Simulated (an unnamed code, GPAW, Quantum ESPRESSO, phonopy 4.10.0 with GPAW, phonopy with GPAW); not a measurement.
## GaAs: vibrational entropy S against temperature, fitted and tested on a withheld row

System: GaAs, 1 Ga and 1 As in the cell, space group F-43m. Cell as run: a = 3.983, b = 3.983, c = 3.983 Å, angles 60.0, 60.0, 60.0°, 2 atoms.

Method: DFT LDA, scalar-relativistic, plane waves, GPAW PAW setups (phonopy 4.10.0 with GPAW 26.7.0). Settings shared by all rows: cutoff 400 eV, smearing width 0.01 eV, 6×6×6 k-mesh, own relaxed cell on, 2×2×2 supercell, displacement 0.01 Å, n displaced cells 2. These are harmonic frequencies at zero temperature: anharmonic shifts and linewidths and thermal expansion are left out. The q mesh stands for a supercell only 8.0 Å across, so branches between the solved wavevectors are rough.

Harmonic thermodynamic functions per atom, summed by phonopy over a mesh off the zone centre; melting is ignored.

The table, with one value held back:

```csv
temperature (K),vibrational entropy S (J/mol-atom/K)
0,0.00
50,4.28
100,11.48
200,24.02
300,33.03
400,?
500,45.17
600,49.62
700,53.40
800,56.68
900,59.59
1000,62.20
```

Q: Choose a law, fit it, and give the withheld vibrational entropy S (temperature = 400 K).

**Law.** At high temperature the harmonic entropy is S = 3R [ln(T/θ₀) + 1] + b/T², with kθ₀ the geometric mean of ħω, so S − 3R ln T is a straight line in 1/T² (3R = 24.943 J/(mol K), T in K). Only rows from 300 K up are used. In symbols, S − 3R ln T = c0 + c1 (10⁴/T²), with vibrational entropy S in J/mol-atom/K.

**Fit.** Least squares on 7 rows: the means are 0.0338953 for 10⁴/T² and -109.897 for S − 3R ln T; the sums about the means are Sxx = 0.00758787 and Sxy = 0.0645592. So c1 = Sxy/Sxx = 8.5082 and c0 = -109.897 − c1 × 0.0338953 = -110.185.

```csv
temperature (K),10⁴/T²,S − 3R ln T,computed,fit,computed − fit
300,0.11111,-109.2417,33.03,33.032,-0.002
500,0.04,-109.8435,45.17,45.169,0.001
600,0.027778,-109.9412,49.62,49.613,0.007
700,0.020408,-110.0062,53.40,53.395,0.005
800,0.015625,-110.0569,56.68,56.685,-0.005
900,0.012346,-110.0849,59.59,59.595,-0.005
1000,0.01,-110.1029,62.20,62.203,-0.003
```

The intercept is 3R (1 − ln θ₀), so θ₀ = exp(1 − c0/3R) = 225 K, or 157 cm⁻¹.

**Prediction.** At temperature = 400 K, 10⁴/T² = 0.0625, the fit gives S − 3R ln T = -109.6532, so the law predicts 39.794 J/mol-atom/K. The computed value is 39.80 J/mol-atom/K, within one unit of its last digit of the prediction. The row lies between fitted rows, so this is an interpolation.

Cost of the run (GPAW, forces on displaced supercells, LDA, GaAs, 2 atoms in the unit cell, k-mesh 6×6×6, supercell 2×2×2): 8.3 min of wall time on 4 MPI ranks of Arm Neoverse N1, shared host.

[Host names and launcher messages were left out of these logs when they were recorded.]

[Logs are printed without paths, hosts, clocks, repeated set-up lines and the standing remarks that a program may print on its own settings, such as how far it seeks lower states.]

[Hosts, paths, dates, database ids (printed as entryN), source tags and the programs' standing remarks are cut or masked in the printed files.]

[This study's Quantum ESPRESSO runs used version 7.5.]
